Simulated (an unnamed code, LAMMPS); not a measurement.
# Structural relaxation of amorphous ZrO2 at 5.36 g/cm^3 (84 atoms)

Aim: bring amorphous ZrO2 at 5.36 g/cm^3 (84 atoms) to a nearby minimum of the energy and see what moves.

Main program and level: unnamed code; Kohn-Sham DFT, PBE, PAW (set soft_2), plane waves.

## 1. The structure

The cell holds 84 atoms: 28 Zr and 56 O. Cell: a = 10.227 Å, b = 10.227 Å, c = 10.227 Å, α = 90.0°, β = 90.0°, γ = 90.0°. 84 atoms (28 Zr, 56 O) placed at random at 5.36 g/cm³, melted at 5000 K for 10 ps at fixed volume with the Morse and Coulomb pair potential with partial charges (Pedone, Malavasi, Menziani, Cormack and Segre, J. Phys. Chem. B 110, 11780 (2006)). Quenched from 5000 K to 300 K at 50 K/ps and fixed volume, held 5 ps, then minimised at fixed cell. The density is one point of a scan and needn't be that of the real material.

Before any run, some limits are plain. The quench rate of 50 K/ps is many orders above laboratory rates, so the cell is likely richer in defects and strain than a real sample. The network of bonds at the start is that of the classical potential that made the cell. Only the Γ point is sampled in the main run, in a cell whose shortest periodic width is 10 Å.

## 2. How the cell was made

A classical potential supplies the starting structure, since it reaches far longer times than DFT.

This step: classical MD, Morse and Coulomb pair potential with partial charges (Pedone, Malavasi, Menziani, Cormack and Segre, J. Phys. Chem. B 110, 11780 (2006)) (LAMMPS 22 Jul 2025 - Update 4).

in.lmp

```
# melt-quench of Zr28O56
units metal
atom_style charge
boundary p p p
region box block 0 10.2271 0 10.2271 0 10.2271
create_box 2 box
mass 1 91.2240   # Zr
mass 2 15.9990   # O
create_atoms 1 random 28 35088 NULL overlap 1.5 maxtry 2000
create_atoms 2 random 56 35095 NULL overlap 1.5 maxtry 2000
pair_style hybrid/overlay pedone 5.5 coul/long 8.0
pair_coeff * * coul/long
pair_coeff 1 2 pedone 0.206237 2.479675 2.436997 1   # Zr-O
pair_coeff 2 2 pedone 0.042395 1.379316 3.618701 22   # O-O
set type 1 charge 2.4
set type 2 charge -1.2
kspace_style pppm 1.0e-4
neigh_modify delay 0 every 1 check yes
thermo_style custom step time temp pe press density
thermo_modify norm yes
timestep 0.002
thermo 100
min_style cg
minimize 1e-4 1e-4 200 2000
reset_timestep 0
velocity all create 5000 35089 mom yes dist gaussian
fix lim all nve/limit 0.05
fix lan all langevin 5000 5000 0.2 35090 zero yes
thermo 500
run 1000 post no
unfix lim
unfix lan
thermo 833
fix md all nvt temp 5000 5000 0.2
run 5000 post no
unfix md
thermo 4700
fix md all nvt temp 5000 300 0.2
run 47000 post no
unfix md
thermo 1250
fix md all nvt temp 300 300 0.2
run 2500 post no
unfix md
thermo 100
min_style cg
minimize 0 1e-3 2000 20000
write_dump all custom glass.dump id type xs ys zs modify sort id
```

Started as:

```
lmp -in in.lmp -log none -nocite
```

Numbers of over 12 decimals in the logs are rounded to 6 here.

Output:

```text
LAMMPS (22 Jul 2025 - Update 4)
Created orthogonal box = (0 0 0) to (10.2271 10.2271 10.2271)
Created 28 atoms
Created 56 atoms
PPPM initialization ...
  G vector (1/distance) = 0.38822742
  grid = 12 12 12
  estimated relative force accuracy = 5.2189433e-05
   Step          Time           Temp          PotEng         Press         Density
         0   0              0              1.4590505      1995290.4      5.3559663
        85   0.17           0             -15.099152      4250.7723      5.3559663
Minimization stats:
  Stopping criterion = energy tolerance
[... 36 lines left out ...]
     55000   110            309.6228      -15.19203       20529.545      5.3559663
     55500   111            321.06277     -15.191887      13110.24       5.3559663
   Step          Time           Temp          PotEng         Press         Density
     55500   111            321.06277     -15.191887      13110.24       5.3559663
     55514   111.028        321.06277     -15.230633      3756.0296      5.3559663
Minimization stats:
  Stopping criterion = linesearch alpha is zero
  Energy initial, next-to-last, final =
     -15.1918865176538   -15.230633377849   -15.230633377849
  Force two-norm initial, final = 11.341212 0.47023539
  Iterations, force evaluations = 14 61
```

## 3. Single point at the start

A single point comes first, to see the forces before anything moves.

input.yaml

```yaml
crystal:
  lattice:
    - [10.2271, 0.0, 0.0]
    - [0.0, 10.2271, 0.0]
    - [0.0, 0.0, 10.2271]
  atoms:
    - { symbol: Zr, position: [0.58655, 0.05775, 0.36586] }
    - { symbol: Zr, position: [0.4698, 0.85162, 0.05351] }
    - { symbol: Zr, position: [0.86234, 0.51865, 0.99814] }
    - { symbol: Zr, position: [0.43776, 0.3607, 0.34873] }
    - { symbol: Zr, position: [0.3138, 0.5822, 0.64528] }
    - { symbol: Zr, position: [0.29855, 0.97079, 0.56523] }
    - { symbol: Zr, position: [0.14425, 0.44608, 0.18889] }
    - { symbol: Zr, position: [0.11337, 0.31051, 0.47022] }
    - { symbol: Zr, position: [0.03777, 0.24343, 0.97798] }
    - { symbol: Zr, position: [0.28906, 0.08531, 0.21938] }
    - { symbol: Zr, position: [0.61057, 0.04071, 0.76719] }
    - { symbol: Zr, position: [0.83261, 0.92135, 0.97204] }
    - { symbol: Zr, position: [0.06664, 0.78285, 0.81219] }
    - { symbol: Zr, position: [0.72467, 0.76408, 0.23444] }
    - { symbol: Zr, position: [0.10914, 0.8112, 0.16767] }
    - { symbol: Zr, position: [0.56932, 0.22041, 0.03863] }
    - { symbol: Zr, position: [0.98777, 0.10523, 0.67241] }
    - { symbol: Zr, position: [0.79948, 0.37254, 0.7067] }
    - { symbol: Zr, position: [0.2623, 0.03565, 0.88107] }
    - { symbol: Zr, position: [0.78387, 0.85457, 0.56289] }
    - { symbol: Zr, position: [0.62626, 0.70979, 0.82087] }
    - { symbol: Zr, position: [0.81475, 0.35974, 0.25613] }
    - { symbol: Zr, position: [0.3349, 0.51053, 0.92809] }
    - { symbol: Zr, position: [0.9103, 0.04575, 0.28805] }
    - { symbol: Zr, position: [0.35436, 0.69519, 0.34631] }
    - { symbol: Zr, position: [0.64494, 0.56206, 0.48552] }
    - { symbol: Zr, position: [0.45391, 0.28246, 0.65757] }
    - { symbol: Zr, position: [0.99048, 0.61831, 0.47682] }
    - { symbol: O, position: [0.01747, 0.46516, 0.34677] }
    - { symbol: O, position: [0.4438, 0.37759, 0.03523] }
    - { symbol: O, position: [0.9218, 0.99533, 0.519] }
    - { symbol: O, position: [0.32723, 0.76849, 0.53635] }
    - { symbol: O, position: [0.922, 0.09252, 0.06915] }
    - { symbol: O, position: [0.16717, 0.87141, 0.97883] }
    - { symbol: O, position: [0.74095, 0.87856, 0.77716] }
    - { symbol: O, position: [0.78392, 0.15715, 0.71646] }
    - { symbol: O, position: [0.31529, 0.3179, 0.50915] }
    - { symbol: O, position: [0.95724, 0.22996, 0.3522] }
    - { symbol: O, position: [0.1812, 0.39574, 0.99796] }
    - { symbol: O, position: [0.38204, 0.01301, 0.39007] }
    - { symbol: O, position: [0.13235, 0.71791, 0.35337] }
    - { symbol: O, position: [0.96451, 0.74893, 0.63377] }
    - { symbol: O, position: [0.31535, 0.84239, 0.20119] }
    - { symbol: O, position: [0.14831, 0.51827, 0.55153] }
    - { symbol: O, position: [0.61296, 0.40962, 0.63081] }
    - { symbol: O, position: [0.15421, 0.1128, 0.54299] }
    - { symbol: O, position: [0.97162, 0.29674, 0.61413] }
    - { symbol: O, position: [0.53504, 0.21693, 0.48082] }
    - { symbol: O, position: [0.73471, 0.16465, 0.26705] }
    - { symbol: O, position: [0.61248, 0.98046, 0.56876] }
    - { symbol: O, position: [0.64856, 0.7112, 0.61752] }
    - { symbol: O, position: [0.40794, 0.66424, 0.03772] }
    - { symbol: O, position: [0.31691, 0.51235, 0.26828] }
    - { symbol: O, position: [0.67368, 0.05137, 0.9678] }
    - { symbol: O, position: [0.80134, 0.5794, 0.18132] }
    - { symbol: O, position: [0.12325, 0.16532, 0.81144] }
    - { symbol: O, position: [0.55463, 0.22828, 0.82918] }
    - { symbol: O, position: [0.19828, 0.63182, 0.8085] }
    - { symbol: O, position: [0.90082, 0.85976, 0.16481] }
    - { symbol: O, position: [0.67006, 0.77735, 0.02262] }
    - { symbol: O, position: [0.96711, 0.96613, 0.82471] }
    - { symbol: O, position: [0.72246, 0.35314, 0.06731] }
    - { symbol: O, position: [0.10823, 0.99092, 0.26742] }
    - { symbol: O, position: [0.49556, 0.87778, 0.84961] }
    - { symbol: O, position: [0.33112, 0.40497, 0.75353] }
    - { symbol: O, position: [0.74036, 0.54241, 0.836] }
    - { symbol: O, position: [0.91452, 0.72102, 0.93159] }
    - { symbol: O, position: [0.2205, 0.27522, 0.28268] }
    - { symbol: O, position: [0.09148, 0.62201, 0.10711] }
    - { symbol: O, position: [0.63759, 0.42139, 0.34044] }
    - { symbol: O, position: [0.57483, 0.92162, 0.20808] }
    - { symbol: O, position: [0.75322, 0.93094, 0.36304] }
    - { symbol: O, position: [0.81462, 0.70432, 0.41462] }
    - { symbol: O, position: [0.20101, 0.91079, 0.72798] }
    - { symbol: O, position: [0.18684, 0.12989, 0.05171] }
    - { symbol: O, position: [0.56001, 0.69212, 0.33227] }
    - { symbol: O, position: [0.39397, 0.08484, 0.70972] }
    - { symbol: O, position: [0.43673, 0.53973, 0.48557] }
    - { symbol: O, position: [0.45648, 0.61257, 0.78653] }
    - { symbol: O, position: [0.92056, 0.36746, 0.86916] }
    - { symbol: O, position: [0.8331, 0.50212, 0.54922] }
    - { symbol: O, position: [0.96625, 0.37358, 0.11833] }
    - { symbol: O, position: [0.47216, 0.19342, 0.22826] }
    - { symbol: O, position: [0.40921, 0.04556, 0.02569] }
kpoints:
  mp_grid: { grid: [1, 1, 1] }
hamiltonian:
  xc: pbe
scf:
  occupations: { method: fermi_dirac, width: 0.025 }
output:
  forces: true
```

Started as:

```
dft run input.yaml --threads 4 --pin off --max-ram 8192MiB --backend cpu --events-out ev --progress --plain --runs-dir out
```

Output:

```text
Engine: dft, x86_64-unknown-linux-gnu
Pseudopotentials: kind: paw
Pseudopotential: Zr, paw, valence charge 12, recommended cutoff 420 eV (normal), Zr.paw
Pseudopotential: O, paw, valence charge 6, recommended cutoff 420 eV (normal), O.paw
Functional definition: PBE
  parameter kappa = 0.804
  parameter beta = 0.066725
  exchange = pbe_x(kappa = kappa, mu = beta*pi^2/3)
  correlation = pbe_c(beta = beta)
Crystal: 84 atoms, lattice volume = 1069.689 Å³
Basis set: ecut = 420 eV, 20863 PW (Γ), exchange–correlation on 144×144×144 points (8 copies of the dense FFT grid, shifted against one another)
Bands: 420, of which v1, the nominal top of the filled ones, is band 336 counted from 1 (335 counted from 0)
Symmetry: 1 space group operations
Space group: P1 (ITA 1), of the structure as read, at distance tolerance 1.0e-4 Å
k-points: 1
Non-local potential: Zr, projectors of the file, l = 0: 3, l = 1: 2, l = 2: 2, l = 3: 2
Non-local potential: O, projectors of the file, l = 0: 2, l = 1: 2, l = 2: 1
PAW form: soft (Blöchl's): semilocal exchange-correlation on the pseudo side does not see the compensation charge
PAW one-centre angular grid: Zr, 590 points (default); XC on 64 Gauss nodes
PAW one-centre angular grid: O, 110 points (default); XC on 64 Gauss nodes
Initial density: superposition of atomic densities (neutral atoms: chi_scale 0, normalization atom), corrected by the library's trained network
Initial wavefunctions: pseudopotential atomic-orbital guess
Functional: x = pbe(κ = 0.804, μ = 0.219515), c = pbe(β = 0.066725)
SCF iter   1: F=—  HF=-149057.148864 eV  |F-HF|=—  |Δ(HF+E_count)|=         —  Δρ=4.52e-3  dr2=2.23e-1  ethr=1.77e-3  ⟨swp⟩=5.0  Hψ=1539  notcnv=0  defer=49
preconditioner: auto → Resta (q_TF=auto, 2.525 Å⁻¹)  ε∞=4.0  [insulator: Δε(μ)=2.964 eV  Ē_g=16.251 eV  σ=0.025 eV  W_gap=1.00  n_scr=256 (ndim 8)  ℏωp=28.2 eV  f_vac=0.052  D(μ)=0.00/eV (n_scr^D=0)  ε∞_Penn≈4.0]
SCF iter   2: F=—  HF=-149057.118333 eV  |F-HF|=—  |Δ(HF+E_count)|=   3.05e-2  Δρ=2.38e-3  dr2=3.35e-2  ethr=3.32e-5  ⟨swp⟩=2.0  Hψ=609  notcnv=0  defer=76
SCF iter   3: F=—  HF=-149057.119444 eV  |F-HF|=—  |Δ(HF+E_count)|=   1.11e-3  Δρ=1.05e-3  dr2=9.34e-3  ethr=4.98e-6  ⟨swp⟩=2.0  Hψ=513  notcnv=0  defer=45
automatic band count: iteration 3 solves 389 bands in place of 420: the levels show a gap, and the empty bands left out lie too high to hold charge; the band table lists the bands solved (type scf.n_extra_bands for more)
SCF iter   4: F=—  HF=-149057.121062 eV  |F-HF|=—  |Δ(HF+E_count)|=   1.62e-3  Δρ=2.87e-4  dr2=7.37e-4  ethr=1.39e-6  ⟨swp⟩=2.0  Hψ=514  notcnv=0  defer=45
SCF iter   5: F=—  HF=-149057.121377 eV  |F-HF|=—  |Δ(HF+E_count)|=   3.14e-4  Δρ=1.96e-4  dr2=3.94e-4  ethr=1.10e-7  ⟨swp⟩=3.0  Hψ=566  notcnv=0  defer=45
SCF iter   6: F=—  HF=-149057.121340 eV  |F-HF|=—  |Δ(HF+E_count)|=   3.67e-5  Δρ=5.61e-5  dr2=2.80e-5  ethr=5.87e-8  ⟨swp⟩=3.0  Hψ=565  notcnv=0  defer=45
SCF iter   7: F=—  HF=-149057.124084 eV  |F-HF|=—  |Δ(HF+E_count)|=   2.74e-3  Δρ=3.20e-5  dr2=1.02e-5  ethr=4.17e-9  ⟨swp⟩=2.0  Hψ=723  notcnv=0  defer=45
SCF iter   8: F=—  HF=-149057.124085 eV  |F-HF|=—  |Δ(HF+E_count)|=   8.38e-7  Δρ=9.37e-6  dr2=9.09e-7  ethr=1.52e-9  ⟨swp⟩=2.0  Hψ=568  notcnv=0  defer=45
SCF iter   9: F=—  HF=-149057.124086 eV  |F-HF|=—  |Δ(HF+E_count)|=   1.04e-6  Δρ=3.30e-6  dr2=1.45e-7  ethr=1.35e-10  ⟨swp⟩=2.0  Hψ=513  notcnv=0  defer=45
SCF iter  10: F=—  HF=-149057.124086 eV  |F-HF|=—  |Δ(HF+E_count)|=   1.61e-7  Δρ=3.27e-6  dr2=1.05e-7  ethr=1.49e-11  ⟨swp⟩=4.0  Hψ=1209  notcnv=0
SCF iter  11: F=-149057.124086 eV  HF=-149057.124086 eV  |F-HF|=4.74e-9  |Δ(HF+E_count)|=   4.92e-9  Δρ=7.19e-7  dr2=4.89e-9  ethr=1.49e-11  ⟨swp⟩=4.0  Hψ=957  notcnv=0
SCF 1 converged in 11 iterations: F = -149057.124086 eV  dr2 = 4.89e-9
  greatest PAW one-centre occupation: 0.995 electrons in one spin orbital (limit 2), on the Zr atom at site 1 (counted from 0), in its partial waves of l = 0
SCF converged after 11 iterations
Free energy (F): -149057.124086 eV
Harris-Foulkes:  -149057.124086 eV  (|F-HF|=4.74e-9)
Internal energy: -149057.124086 eV  (E = F + TS)
E sigma→0 (E₀):  -149057.124086 eV
Fermi energy:    11.105393 eV
--- Per-component energies (eV) ---
  E_band       = -3388.514996
  E_kinetic    = 19187.255862
  E_local      = -40154.328649  (includes V_loc(G=0)·N_el)
  E_nonlocal   = 4803.224068
  E_hartree    = 13825.764250
  E_xc         = -8707.314564
  E_vxc        = -10680.170684  (∫ρ·V_xc dr)
  E_paw        = -91525.211000  (= ΣΔE_a)
  E_vpaw       = -4196.161733  (= ΣTr[D̂ρ^β])
  E_aug_tail   = 0.138588  (compensation charges beyond the density's cutoff)
  E_ewald      = -46486.652641
  E_smearing   = -0.000000  (= −TS)
  E_closure    = 0.000000  (closes the sum)
  Σ components = -149057.124086   (vs F -149057.124086, Δ=0.00e0)
--- Forces (eV/Å), atoms counted from 1 ---
  atom   1  Zr     0.52815084    -0.04271484     0.62215053
  atom   2  Zr     0.43218762    -0.85899734    -0.36260143
  atom   3  Zr    -0.44550990     1.38591771    -0.21821048
  atom   4  Zr    -0.68843752    -0.72643468     0.25936210
  atom   5  Zr    -0.42601161     0.52388851    -0.03565756
  atom   6  Zr    -0.10163090     0.78783954     0.21080786
  atom   7  Zr     0.08296503     2.04669942    -0.76782417
  atom   8  Zr     0.05967631     0.14805503     0.64722733
  atom   9  Zr    -0.01029968    -1.39335119     0.30130472
  atom  10  Zr    -0.69336980     0.04338347    -1.04545105
  atom  11  Zr     0.02959186    -0.50671801     0.26305514
  atom  12  Zr     0.35508919     1.38016549    -0.42775365
  atom  13  Zr    -0.38983264    -1.14136522     0.16898459
  atom  14  Zr    -0.72604150    -0.03029059    -0.00417123
[...]
atom  83  O      0.10484370     0.08732618     0.19629657
  atom  84  O     -0.50578957     0.39496242     0.45157623
  max |Σ_I F_I| component: 2.45e-5 eV/Å
```

Elapsed: 8 s, on 4 threads of AMD EPYC 9R14 (Zen 4), shared host; peak memory 1.6 GiB.

The column dr2 measures how far the density is from self-consistency, as an energy; F and HF (Harris–Foulkes) agree once it is small.

The run gave:

```
free energy            : -149057.1241 eV
free energy per atom   : -1774.4896 eV/atom
SCF cycles             : 11
r.m.s. force component : 0.4788 eV/Å
longest force          : 2.503 eV/Å
Fermi energy           : 11.11 eV
```

The r.m.s. force component of 0.48 eV/Å sets the starting point.

Neighbours are counted within 2.82 Å (O-Zr).

Length of the force by element and coordination:

```
element  coordination  atoms  mean length of the force (eV/Å)  spread  least   most
      O           all     56                            0.498   0.223  0.092  0.974
      O             2      2                            0.681   0.293  0.388  0.974
      O             3     41                            0.493   0.208  0.092  0.925
      O             4     13                            0.483   0.241  0.239  0.933
     Zr           all     28                             1.10   0.498  0.106   2.50
     Zr             5      1                            0.822       0  0.822  0.822
     Zr             6     15                             1.25   0.584  0.106   2.50
     Zr             7     12                            0.941   0.301  0.572   1.49
```

(Continued in part 2 of 4.)

[Logs are printed without paths, hosts, clocks, repeated set-up lines and the standing remarks that a program may print on its own settings, such as how far it seeks lower states.]

[Hosts, paths, dates, database ids (printed as entryN), source tags and the programs' standing remarks are cut or masked in the printed files.]
